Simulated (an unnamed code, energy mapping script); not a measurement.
## Spin model of YCo5 from collinear orders

Aim: the exchange couplings of YCo5 from the energies of a few collinear orders, and the ordering temperature that they give.

Program: the unnamed code. Level of theory: PBEsol; plane waves, collinear spin, no spin–orbit coupling. Results are calculated unless marked as measured.

## 1. The starting structure

Symmetry: P6/mmm, No. 191, hexagonal system. Conventional cell: a = 4.942 Å, b = 4.942 Å, c = 3.976 Å, α = 90.00°, β = 90.00°, γ = 120.00°. Nearest to Y lie 18 Co at 2.85 to 3.17 Å. Nearest to Co lie 9 Co at 2.45 to 2.85 Å and 3 Y at 2.85 Å. Co has 8 Co at 2.45 to 2.47 Å and 4 Y at 3.17 Å nearest. Farther neighbours are not listed.

Structure file:

```cif
data_structure
_symmetry_space_group_name_H-M 'P6/mmm'
_symmetry_Int_Tables_number 191
_cell_length_a 4.9420
_cell_length_b 4.9420
_cell_length_c 3.9760
_cell_angle_alpha 90.000
_cell_angle_beta 90.000
_cell_angle_gamma 120.000
_cell_volume 84.10
loop_
_atom_site_label
_atom_site_type_symbol
_atom_site_symmetry_multiplicity
_atom_site_Wyckoff_symbol
_atom_site_fract_x
_atom_site_fract_y
_atom_site_fract_z
_atom_site_occupancy
Y1 Y 1 a 0.00000 0.00000 0.00000 1
Co1 Co 2 c 0.33333 0.66667 0.00000 1
Co2 Co 3 g 0.50000 0.00000 0.50000 1
```

No correction acts on the open shell here, which makes this the cheap baseline.

## 2. Run 1 (parallel; cell A, 6 atoms)

Each cell gets its own parallel run on the same mesh, so that most of the mesh error cancels in the differences.

Contents of input.yaml:

```yaml
crystal:
  lattice:
    - [0.0, 0.0, 3.976]
    - [4.942, 0.0, 0.0]
    - [-2.471, 4.279897546, 0.0]
  atoms:
    - { symbol: "Y", position: [0.0, 0.0, 0.0] }
    - { symbol: Co, position: [0.0, 0.333333333, 0.666666667], spin: 2.0 }
    - { symbol: Co, position: [0.0, 0.666666667, 0.333333333], spin: 2.0 }
    - { symbol: Co, position: [0.5, 0.5, 0.0], spin: 2.0 }
    - { symbol: Co, position: [0.5, 0.5, 0.5], spin: 2.0 }
    - { symbol: Co, position: [0.5, 0.0, 0.5], spin: 2.0 }
magnetization:
  spin_polarized: true
kpoints:
  mp_grid: { grid: [8, 7, 7] }
hamiltonian:
  xc: pbesol
scf:
  occupations: { method: fermi_dirac, width: 0.1 }
output:
  eigenvalues: true
```

Started as:

```sh
$ dft run input.yaml --threads 4 --pin off --max-ram 14336MiB --backend cpu --events-out ev --progress --plain --runs-dir out
```

Numbers of over 12 decimals in the logs are rounded to 6 here.

The program printed:

```text
Engine: dft, aarch64-unknown-linux-gnu
Pseudopotentials: kind: paw
Pseudopotential: Y, paw, valence charge 11, recommended cutoff 420 eV (normal), Y.paw
Pseudopotential: Co, paw, valence charge 17, recommended cutoff 420 eV (normal), Co.paw
Functional definition: PBEsol
  exchange = pbesol_x
  correlation = pbesol_c
Crystal: 6 atoms, lattice volume = 84.097 Å³
Basis set: ecut = 420 eV, 1675 PW (Γ)
Bands: 64, of which v1, the nominal top of the filled ones, is band 48 counted from 1 (47 counted from 0)
Symmetry: 24 space group operations
Space group: P6/mmm (ITA 191), of the structure as read, at distance tolerance 4.4e-5 Å
Magnetic group: BNS 191.233 (UNI 1463), of the structure as read, at distance tolerance 4.4e-5 Å
k-points: 40 of 392
Non-local potential: Y, projectors of the file, l = 0: 3, l = 1: 2, l = 2: 2, l = 3: 1
Non-local potential: Co, projectors of the file, l = 0: 3, l = 1: 2, l = 2: 3, l = 3: 1
PAW form: soft (Blöchl's): semilocal exchange-correlation on the pseudo side does not see the compensation charge
PAW frozen core: Y, regenerated for the run's functional, and the local potential with it (the file was generated under x = pbe(κ = 0.804, μ = 0.219515), c = pbe(β = 0.066725))
PAW frozen core: Co, regenerated for the run's functional, and the local potential with it (the file was generated under x = pbe(κ = 0.804, μ = 0.219515), c = pbe(β = 0.066725))
PAW one-centre angular grid: Y, 590 points (default); XC on 64 Gauss nodes
PAW one-centre angular grid: Co, 590 points (default); XC on 64 Gauss nodes
Initial density: superposition of atomic densities (chi_scale 0.1, normalization cell, long waves kept (reshape's long-wave potential 0.00 eV rms))
Starting moments: Σ|m| = 10 μB on 5 of 6 sites
Initial wavefunctions: pseudopotential atomic-orbital guess
Functional: x = pbesol(κ = 0.804, μ = 0.123457), c = pbesol(β = 0.046)
SCF iter   1: F=—  HF=-29263.076336 eV  |F-HF|=—  |Δ(HF+E_count)|=         —  Δρ=9.20e-2 (↑9.07e-2 ↓9.20e-2)  dr2=1.74e1  dr2_m=1.46e-1  M=8.440 μB ∫|m|=9.266 μB  β_m=0.30  ethr=3.10e-3  ⟨swp⟩=5.6  Hψ=15620  notcnv=0  defer=57
Mixer restart at iter 1: flushing history
preconditioner: auto → Kerker (q_TF=auto, 2.789 Å⁻¹)  [metal: Δε(μ)=0.002 eV  Ē_g=8.688 eV  σ=0.100 eV  W_gap=0.01  n_scr=26 (ndim 8)  ℏωp=29.8 eV  f_vac=0.000  D(μ)=7.61/eV (n_scr^D=82)]
spin=Collinear: Kerker preconditioning applied to the charge; magnetization (m = ρ↑ − ρ↓) channel mixes plain (no charge-response kernel on spin).
SCF iter   2: F=—  HF=-29257.182437 eV  |F-HF|=—  |Δ(HF+E_count)|=    5.89e0  Δρ=2.12e-2 (↑1.42e-2 ↓2.12e-2)  dr2=6.59e-1  dr2_m=8.21e-2  M=8.291 μB ∫|m|=9.254 μB  β_m=0.32  ethr=3.10e-3  ⟨swp⟩=2.6  Hψ=9977  notcnv=0  defer=214
SCF iter   3: F=—  HF=-29258.063756 eV  |F-HF|=—  |Δ(HF+E_count)|=   8.81e-1  Δρ=1.47e-2 (↑1.01e-2 ↓1.47e-2)  dr2=3.23e-1  dr2_m=5.14e-2  M=7.960 μB ∫|m|=9.031 μB  β_m=0.55  ethr=6.86e-4  ⟨swp⟩=2.0  Hψ=6516  notcnv=0  defer=241
SCF iter   4: F=—  HF=-29259.710277 eV  |F-HF|=—  |Δ(HF+E_count)|=    1.65e0  Δρ=2.43e-2 (↑1.32e-2 ↓2.43e-2)  dr2=1.02e0  dr2_m=4.34e-2  M=7.555 μB ∫|m|=8.737 μB  β_m=0.69  ethr=3.37e-4  ⟨swp⟩=2.0  Hψ=7944  notcnv=0  defer=241
SCF iter   5: F=—  HF=-29260.545180 eV  |F-HF|=—  |Δ(HF+E_count)|=   8.35e-1  Δρ=3.72e-3 (↑3.28e-3 ↓3.72e-3)  dr2=8.95e-2  dr2_m=1.51e-3  M=7.306 μB ∫|m|=8.574 μB  β_m=0.89  ethr=3.37e-4  ⟨swp⟩=2.5  Hψ=10206  notcnv=0  defer=245
SCF iter   6: F=—  HF=-29260.592026 eV  |F-HF|=—  |Δ(HF+E_count)|=   4.68e-2  Δρ=7.56e-3 (↑5.68e-3 ↓7.56e-3)  dr2=1.03e-1  dr2_m=1.02e-3  M=7.195 μB ∫|m|=8.547 μB  β_m=0.67  ethr=9.32e-5  ⟨swp⟩=2.0  Hψ=8678  notcnv=0  defer=277
SCF iter   7: F=—  HF=-29260.577008 eV  |F-HF|=—  |Δ(HF+E_count)|=   1.50e-2  Δρ=1.83e-3 (↑1.21e-3 ↓1.83e-3)  dr2=3.94e-3  dr2_m=3.21e-4  M=7.180 μB ∫|m|=8.565 μB  β_m=0.66  ethr=9.32e-5  ⟨swp⟩=2.0  Hψ=7897  notcnv=0  defer=277
SCF iter   8: F=—  HF=-29260.577235 eV  |F-HF|=—  |Δ(HF+E_count)|=   2.27e-4  Δρ=1.11e-3 (↑3.83e-4 ↓1.11e-3)  dr2=1.03e-3  dr2_m=2.75e-4  M=7.187 μB ∫|m|=8.575 μB  β_m=0.83  ethr=4.10e-6  ⟨swp⟩=2.0  Hψ=6841  notcnv=0  defer=277
SCF iter   9: F=—  HF=-29260.577989 eV  |F-HF|=—  |Δ(HF+E_count)|=   7.53e-4  Δρ=9.68e-4 (↑5.96e-4 ↓9.68e-4)  dr2=1.68e-3  dr2_m=3.38e-5  M=7.203 μB ∫|m|=8.591 μB  β_m=0.83  ethr=1.08e-6  ⟨swp⟩=2.0  Hψ=8667  notcnv=0  defer=277
SCF iter  10: F=—  HF=-29260.578130 eV  |F-HF|=—  |Δ(HF+E_count)|=   1.41e-4  Δρ=4.74e-4 (↑2.40e-4 ↓4.74e-4)  dr2=3.34e-4  dr2_m=1.27e-5  M=7.201 μB ∫|m|=8.590 μB  β_m=0.91  ethr=1.08e-6  ⟨swp⟩=2.0  Hψ=6258  notcnv=0  defer=277
SCF iter  11: F=—  HF=-29260.578155 eV  |F-HF|=—  |Δ(HF+E_count)|=   2.51e-5  Δρ=5.62e-5 (↑4.88e-5 ↓5.62e-5)  dr2=7.52e-6  dr2_m=6.91e-8  M=7.200 μB ∫|m|=8.590 μB  β_m=0.91  ethr=3.48e-7  ⟨swp⟩=2.0  Hψ=6599  notcnv=0  defer=276
SCF iter  12: F=—  HF=-29260.578156 eV  |F-HF|=—  |Δ(HF+E_count)|=   9.74e-7  Δρ=2.97e-5 (↑2.17e-5 ↓2.97e-5)  dr2=1.11e-6  dr2_m=8.02e-8  M=7.200 μB ∫|m|=8.590 μB  β_m=0.78  ethr=7.83e-9  ⟨swp⟩=2.0  Hψ=8908  notcnv=0  defer=276
SCF iter  13: F=—  HF=-29260.578156 eV  |F-HF|=—  |Δ(HF+E_count)|=   2.03e-7  Δρ=2.06e-5 (↑6.41e-6 ↓2.06e-5)  dr2=4.26e-7  dr2_m=5.41e-8  M=7.199 μB ∫|m|=8.590 μB  β_m=0.89  ethr=1.16e-9  ⟨swp⟩=2.0  Hψ=6735  notcnv=0  defer=276
SCF iter  14: F=—  HF=-29260.578156 eV  |F-HF|=—  |Δ(HF+E_count)|=   2.86e-8  Δρ=9.69e-6 (↑5.58e-6 ↓9.69e-6)  dr2=1.36e-7  dr2_m=3.71e-9  M=7.199 μB ∫|m|=8.590 μB  β_m=0.83  ethr=4.44e-10  ⟨swp⟩=2.0  Hψ=6806  notcnv=0  defer=276
SCF iter  15: F=—  HF=-29260.578156 eV  |F-HF|=—  |Δ(HF+E_count)|=   1.90e-8  Δρ=3.88e-6 (↑1.89e-6 ↓3.88e-6)  dr2=1.85e-8  dr2_m=9.42e-10  M=7.199 μB ∫|m|=8.590 μB  β_m=0.87  ethr=1.41e-10  ⟨swp⟩=2.0  Hψ=6451  notcnv=0  defer=276
SCF iter  16: F=-29260.578156 eV  HF=-29260.578156 eV  |F-HF|=3.42e-9  |Δ(HF+E_count)|=  7.28e-10  Δρ=1.50e-6 (↑7.26e-7 ↓1.50e-6)  dr2=3.79e-9  dr2_m=1.39e-10  M=7.199 μB ∫|m|=8.590 μB  ethr=1.93e-11  ⟨swp⟩=6.3  Hψ=14274  notcnv=0
SCF 1 converged in 16 iterations: F = -29260.578156 eV  dr2 = 3.79e-9
  greatest PAW one-centre occupation: 1.001 electrons in one spin orbital (limit 2), on the Co atom at site 2 (counted from 0), in its partial waves of l = 1
SCF converged after 16 iterations
Magnetization: 7.1994 μB (51.5997 up, 44.4003 down)
Absolute magnetization: 8.5907 μB (∫|ρ↑−ρ↓|, with the PAW one-centre terms)
Spin contamination: 0.2687 ħ² per cell (⟨S²⟩ above its minimum at these occupations)
Per-site moments (μB) at R_I (Å): [(-0.167767, 1.176972), (1.557680, 1.009355), (1.557680, 1.009355), (1.584162, 1.009355), (1.584162, 1.009355), (1.584162, 1.009355)]
Free energy (F): -29260.578156 eV
Harris-Foulkes:  -29260.578156 eV  (|F-HF|=3.42e-9)
Internal energy: -29260.272779 eV  (E = F + TS)
E sigma→0 (E₀):  -29260.425468 eV
Entropy (-TS):   -0.305377 eV (-50.896 meV/atom)
Fermi energy:    15.459449 eV
--- Per-component energies (eV) ---
  E_band       = -1533.719018
  E_kinetic    = 2574.295916
  E_local      = -17834.454434  (includes V_loc(G=0)·N_el)
  E_nonlocal   = 2330.426116
  E_hartree    = 7554.215593
  E_xc         = -959.287373
  E_vxc        = -1219.115441  (∫ρ·V_xc dr)
  E_paw        = -10187.941366  (= ΣΔE_a)
  E_vpaw       = -2493.311700  (= ΣTr[D̂ρ^β])
  E_aug_tail   = 0.000353  (compensation charges beyond the density's cutoff)
  E_ewald      = -12738.618455
  E_core_change = 1.090869  (= ΣΔE_core)
  E_smearing   = -0.305377  (= −TS)
  E_closure    = -0.000000  (closes the sum)
  Σ components = -29260.578156   (vs F -29260.578156, Δ=0.00e0)
--- Band table (eV; the first three rows and the last of 80) ---
  k-point 0 ↑: bands = [... 44 lower, 13.8910, 14.1498, 14.1498, 15.0071, 15.0071, 15.0141, 16.3849, 16.6440, ... 12 higher]
  k-point 1 ↑: bands = [... 44 lower, 13.8776, 14.1231, 14.1311, 14.7145, 14.8113, 15.0075, 15.3254, 16.5832, ... 12 higher]
  k-point 2 ↑: bands = [... 44 lower, 13.8395, 14.0621, 14.0678, 14.1819, 14.3472, 14.5212, 15.0085, 16.0263, ... 12 higher]
  k-point 39 ↓: bands = [... 44 lower, 15.5308, 15.5351, 15.6604, 15.7615, 15.9218, 16.2014, 16.3503, 16.5852, ... 12 higher]
```

Run time: 12 s. Hardware: 4 threads of Arm Neoverse V1, shared host; peak memory 0.65 GiB.

Reading the cycles: dr2 is the Hartree energy of the density residual (eV), the measure of convergence; HF is the Harris–Foulkes estimate of the energy, which meets the free energy F at convergence.

Spin moment in the sphere by atom:

| atom | spin moment in the sphere (μB) |
| --- | --- |
| Y1 | -0.17 |
| Co2 | 1.56 |
| Co3 | 1.56 |
| Co4 | 1.58 |
| Co5 | 1.58 |
| Co6 | 1.58 |

The run ends ferromagnetic.

## 3. Order 2: uncompensated ++−−−, cell A of 6 atoms

Reversing part of the moments probes the couplings between the two sets.

input.yaml, the sections that differ from step 2:

```yaml
crystal:
  lattice:
    - [0.0, 0.0, 3.976]
    - [4.942, 0.0, 0.0]
    - [-2.471, 4.279897546, 0.0]
  atoms:
    - { symbol: "Y", position: [0.0, 0.0, 0.0] }
    - { symbol: Co, position: [0.0, 0.333333333, 0.666666667], spin: 2.0 }
    - { symbol: Co, position: [0.0, 0.666666667, 0.333333333], spin: 2.0 }
    - { symbol: Co, position: [0.5, 0.5, 0.0], spin: -2.0 }
    - { symbol: Co, position: [0.5, 0.5, 0.5], spin: -2.0 }
    - { symbol: Co, position: [0.5, 0.0, 0.5], spin: -2.0 }
# magnetization, kpoints, hamiltonian, scf, output: as in step 2
```

The program printed:

```text
[...]
Crystal: 6 atoms, lattice volume = 84.097 Å³
Basis set: ecut = 420 eV, 1675 PW (Γ)
Bands: 64, of which v1, the nominal top of the filled ones, is band 48 counted from 1 (47 counted from 0)
Symmetry: 24 space group operations
[...]
k-points: 40 of 392
[...]
Starting moments: Σ|m| = 10 μB on 5 of 6 sites
[...]
SCF iter   1: F=—  HF=-29262.917735 eV  |F-HF|=—  |Δ(HF+E_count)|=         —  Δρ=1.34e-1 (↑1.09e-1 ↓1.34e-1)  dr2=1.84e1  dr2_m=4.89e0  M=-1.185 μB ∫|m|=6.120 μB  β_m=0.30  ethr=3.10e-3  ⟨swp⟩=5.2  Hψ=15630  notcnv=0  defer=130
[...]
SCF iter  19: F=-29260.578156 eV  HF=-29260.578156 eV  |F-HF|=6.12e-9  |Δ(HF+E_count)|=  1.02e-10  Δρ=2.54e-6 (↑2.54e-6 ↓4.79e-7)  dr2=6.79e-9  dr2_m=8.32e-10  M=-7.199 μB ∫|m|=8.590 μB  ethr=1.06e-11  ⟨swp⟩=6.8  Hψ=15127  notcnv=0
SCF 1 converged in 19 iterations: F = -29260.578156 eV  dr2 = 6.79e-9
[...]
SCF converged after 19 iterations
Magnetization: -7.1994 μB (44.4003 up, 51.5997 down)
Absolute magnetization: 8.5907 μB (∫|ρ↑−ρ↓|, with the PAW one-centre terms)
[...]
Per-site moments (μB) at R_I (Å): [(0.167765, 1.176972), (-1.557691, 1.009355), (-1.557691, 1.009355), (-1.584152, 1.009355), (-1.584152, 1.009355), (-1.584152, 1.009355)]
Free energy (F): -29260.578156 eV
[...]
Internal energy: -29260.272779 eV  (E = F + TS)
E sigma→0 (E₀):  -29260.425467 eV
Entropy (-TS):   -0.305377 eV (-50.896 meV/atom)
Fermi energy:    15.459440 eV
[...]
--- Band table (eV; the first three rows and the last of 80) ---
  k-point 0 ↑: bands = [... 44 lower, 15.6591, 15.6836, 15.6836, 16.6977, 16.6977, 16.7262, 16.8227, 17.2951, ... 12 higher]
  k-point 1 ↑: bands = [... 44 lower, 15.6438, 15.6467, 15.6493, 15.9632, 16.4315, 16.5680, 16.6976, 17.2210, ... 12 higher]
  k-point 2 ↑: bands = [... 44 lower, 15.4651, 15.5539, 15.5976, 15.6146, 15.9619, 16.0611, 16.5715, 16.6976, ... 12 higher]
  k-point 39 ↓: bands = [... 44 lower, 13.9815, 13.9985, 14.1035, 14.1053, 14.2088, 14.5794, 14.7848, 15.2088, ... 12 higher]
```

Elapsed: 15 s, on 4 threads; peak memory 0.67 GiB.

Spin moment in the sphere by atom:

| atom | spin moment in the sphere (μB) |
| --- | --- |
| Y1 | 0.17 |
| Co2 | -1.56 |
| Co3 | -1.56 |
| Co4 | -1.58 |
| Co5 | -1.58 |
| Co6 | -1.58 |

The run ends ferromagnetic, not as typed: a moment turned or collapsed in the SCF or in the program's search for a lower state.

## 4. Run 3 (uncompensated +−++−; cell A, 6 atoms)

Reversing part of the moments probes the couplings between the two sets.

input.yaml, the sections that differ from step 3:

```yaml
crystal:
  lattice:
    - [0.0, 0.0, 3.976]
    - [4.942, 0.0, 0.0]
    - [-2.471, 4.279897546, 0.0]
  atoms:
    - { symbol: "Y", position: [0.0, 0.0, 0.0] }
    - { symbol: Co, position: [0.0, 0.333333333, 0.666666667], spin: 2.0 }
    - { symbol: Co, position: [0.0, 0.666666667, 0.333333333], spin: -2.0 }
    - { symbol: Co, position: [0.5, 0.5, 0.0], spin: 2.0 }
    - { symbol: Co, position: [0.5, 0.5, 0.5], spin: 2.0 }
    - { symbol: Co, position: [0.5, 0.0, 0.5], spin: -2.0 }
# magnetization, kpoints, hamiltonian, scf, output: as in step 3
```

The program printed:

```text
[...]
Crystal: 6 atoms, lattice volume = 84.097 Å³
Basis set: ecut = 420 eV, 1675 PW (Γ)
Bands: 64, of which v1, the nominal top of the filled ones, is band 48 counted from 1 (47 counted from 0)
Symmetry: 4 space group operations
[...]
k-points: 80 of 392 (time reversal used)
[...]
Starting moments: Σ|m| = 10 μB on 5 of 6 sites
[...]
k-point 0 ↑: bands = [... 44 lower, 13.8910, 14.1498, 14.1498, 15.0070, 15.0070, 15.0141, 16.3849, 16.6439, ... 12 higher]
  k-point 1 ↑: bands = [... 44 lower, 13.8775, 14.1230, 14.1311, 14.7145, 14.8112, 15.0074, 15.3254, 16.5832, ... 12 higher]
  k-point 2 ↑: bands = [... 44 lower, 13.8395, 14.0620, 14.0678, 14.1818, 14.3471, 14.5212, 15.0085, 16.0263, ... 12 higher]
  k-point 79 ↓: bands = [... 44 lower, 15.5329, 15.5406, 15.6034, 15.8410, 16.0128, 16.0277, 16.4880, 16.5457, ... 12 higher]
[key lines of the parts left out:]
SCF converged after 21 iterations
Magnetization: 7.1994 μB (51.5997 up, 44.4003 down)
Free energy (F): -29260.578156 eV
Fermi energy:    15.459427 eV
```

Elapsed: 62 s, on 4 threads; peak memory 0.87 GiB; 4 min of CPU time.

The run ends ferromagnetic, not as typed: a moment turned or collapsed in the SCF or in the program's search for a lower state.

## 5. Uncompensated +++−− start in cell A (6 atoms)

Reversing part of the moments probes the couplings between the two sets.

input.yaml, the sections that differ from step 4:

```yaml
crystal:
  lattice:
    - [0.0, 0.0, 3.976]
    - [4.942, 0.0, 0.0]
    - [-2.471, 4.279897546, 0.0]
  atoms:
    - { symbol: "Y", position: [0.0, 0.0, 0.0] }
    - { symbol: Co, position: [0.0, 0.333333333, 0.666666667], spin: 2.0 }
    - { symbol: Co, position: [0.0, 0.666666667, 0.333333333], spin: 2.0 }
    - { symbol: Co, position: [0.5, 0.5, 0.0], spin: 2.0 }
    - { symbol: Co, position: [0.5, 0.5, 0.5], spin: -2.0 }
    - { symbol: Co, position: [0.5, 0.0, 0.5], spin: -2.0 }
# magnetization, kpoints, hamiltonian, scf, output: as in step 4
```

The program printed:

```text
[...]
Crystal: 6 atoms, lattice volume = 84.097 Å³
Basis set: ecut = 420 eV, 1675 PW (Γ)
Bands: 64, of which v1, the nominal top of the filled ones, is band 48 counted from 1 (47 counted from 0)
Symmetry: 8 space group operations
[...]
k-points: 80 of 392
[...]
Starting moments: Σ|m| = 10 μB on 5 of 6 sites
[...]
k-point 0 ↑: bands = [... 44 lower, 13.8910, 14.1498, 14.1498, 15.0070, 15.0071, 15.0141, 16.3849, 16.6439, ... 12 higher]
  k-point 1 ↑: bands = [... 44 lower, 13.8776, 14.1231, 14.1311, 14.7145, 14.8113, 15.0075, 15.3254, 16.5832, ... 12 higher]
  k-point 2 ↑: bands = [... 44 lower, 13.8395, 14.0621, 14.0678, 14.1819, 14.3471, 14.5212, 15.0085, 16.0263, ... 12 higher]
  k-point 79 ↓: bands = [... 44 lower, 15.4541, 15.5493, 15.7219, 15.8780, 15.8866, 16.3075, 16.3257, 16.5651, ... 12 higher]
[key lines of the parts left out:]
SCF converged after 19 iterations
Magnetization: 7.1994 μB (51.5997 up, 44.4003 down)
Free energy (F): -29260.578156 eV
Fermi energy:    15.459445 eV
```

Wall time 29 s (4 threads); peak memory 0.9 GiB; 1.9 min of CPU time.

The run ends ferromagnetic, not as typed: a moment turned or collapsed in the SCF or in the program's search for a lower state.

## 6. Run 5 (uncompensated +−+++; cell A, 6 atoms)

Reversing part of the moments probes the couplings between the two sets.

input.yaml, the sections that differ from step 5:

```yaml
crystal:
  lattice:
    - [0.0, 0.0, 3.976]
    - [4.942, 0.0, 0.0]
    - [-2.471, 4.279897546, 0.0]
  atoms:
    - { symbol: "Y", position: [0.0, 0.0, 0.0] }
    - { symbol: Co, position: [0.0, 0.333333333, 0.666666667], spin: 2.0 }
    - { symbol: Co, position: [0.0, 0.666666667, 0.333333333], spin: -2.0 }
    - { symbol: Co, position: [0.5, 0.5, 0.0], spin: 2.0 }
    - { symbol: Co, position: [0.5, 0.5, 0.5], spin: 2.0 }
    - { symbol: Co, position: [0.5, 0.0, 0.5], spin: 2.0 }
# magnetization, kpoints, hamiltonian, scf, output: as in step 5
```

The program printed:

```text
[...]
Crystal: 6 atoms, lattice volume = 84.097 Å³
Basis set: ecut = 420 eV, 1675 PW (Γ)
Bands: 64, of which v1, the nominal top of the filled ones, is band 48 counted from 1 (47 counted from 0)
Symmetry: 12 space group operations
[...]
k-points: 40 of 392 (time reversal used)
[...]
Starting moments: Σ|m| = 10 μB on 5 of 6 sites
[...]
k-point 0 ↑: bands = [... 44 lower, 13.8910, 14.1498, 14.1498, 15.0070, 15.0070, 15.0141, 16.3849, 16.6440, ... 12 higher]
  k-point 1 ↑: bands = [... 44 lower, 13.8776, 14.1231, 14.1311, 14.7145, 14.8113, 15.0075, 15.3254, 16.5832, ... 12 higher]
  k-point 2 ↑: bands = [... 44 lower, 13.8395, 14.0621, 14.0678, 14.1818, 14.3472, 14.5212, 15.0085, 16.0263, ... 12 higher]
  k-point 39 ↓: bands = [... 44 lower, 15.5308, 15.5351, 15.6604, 15.7615, 15.9218, 16.2014, 16.3503, 16.5852, ... 12 higher]
[key lines of the parts left out:]
SCF converged after 18 iterations
Magnetization: 7.1994 μB (51.5997 up, 44.4003 down)
Free energy (F): -29260.578156 eV
Fermi energy:    15.459441 eV
```

Wall time 28 s (4 threads); peak memory 0.62 GiB; 1.7 min of CPU time.

The run ends ferromagnetic, not as typed: a moment turned or collapsed in the SCF or in the program's search for a lower state.

(Part 1 of 2 ends here.)

[Logs and program files are shortened in this print: banners, set-up blocks, solver, clock and traceback lines can be left out without a mark of their own.]

[Logs are printed without paths, hosts, clocks, repeated set-up lines and the standing remarks that a program may print on its own settings, such as how far it seeks lower states.]

[Hosts, paths, dates, database ids (printed as entryN), source tags and the programs' standing remarks are cut or masked in the printed files.]

[Where a cell is said to come from a database of computed structures, the database is the Materials Project.]
